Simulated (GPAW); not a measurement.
# Calculated records

```json
{"subject": "Bands by layer and vacuum level of monolayer ZrS3", "lattice_ang": [[5.0678, 0.0, 0.0], [0.0, 3.588, 0.0], [0.0, 0.0, 20.912]], "atoms": [["S", 0.9301, 0.25, 0.6401], ["S", 0.3406, 0.25, 0.6401], ["Zr", 0.1353, 0.75, 0.5659], ["S", 0.6353, 0.75, 0.5234], ["S", 0.1353, 0.25, 0.4766], ["Zr", 0.6352, 0.25, 0.4341], ["S", 0.4299, 0.75, 0.3599], ["S", 0.8404, 0.75, 0.3599]], "method": "DFT, PBEsol, PAW datasets of GPAW, plane waves, scalar-relativistic", "program": "GPAW 26.7.0", "settings_of_one_run": "cutoff 420 eV, 6×8×1 k-mesh, Fermi-Dirac occupations, smearing width 0.02 eV, gpaw pw, DOS method Gaussian, spectral half width 0.08 eV, supercell matrix ([1, 0, 0], [0, 1, 0], [0, 0, 1]), primitive lattice ([5.067793, 0.0, 0.0], [0.0, 3.588036, 0.0], [0.0, 0.0, 20.912011]) Å, weights of the smooth orbitals' Fourier coefficients, renormalised", "cost": "3 runs, 14 min in all on 4 MPI ranks of Intel Xeon 6975P-C (Granite Rapids), shared host (the runs of this entry)", "notes": "The affinity uses the Kohn–Sham gap, which is too small, so the true affinity is lower and the true ionisation potential usually higher.", "results": {"ionisation_potential": "5.90 eV", "electron_affinity_kohn_sham": "4.95 eV"}}
```

[Logs are printed without paths, hosts, clocks, repeated set-up lines and the standing remarks that a program may print on its own settings, such as how far it seeks lower states.]

[Hosts, paths, dates, database ids (printed as entryN), source tags and the programs' standing remarks are cut or masked in the printed files.]

[Maps of the electrostatic potential energy from the unnamed code leave out the sawtooth potential of an applied field or a dipole correction, so their vacuum need not be flat; work functions include it.]
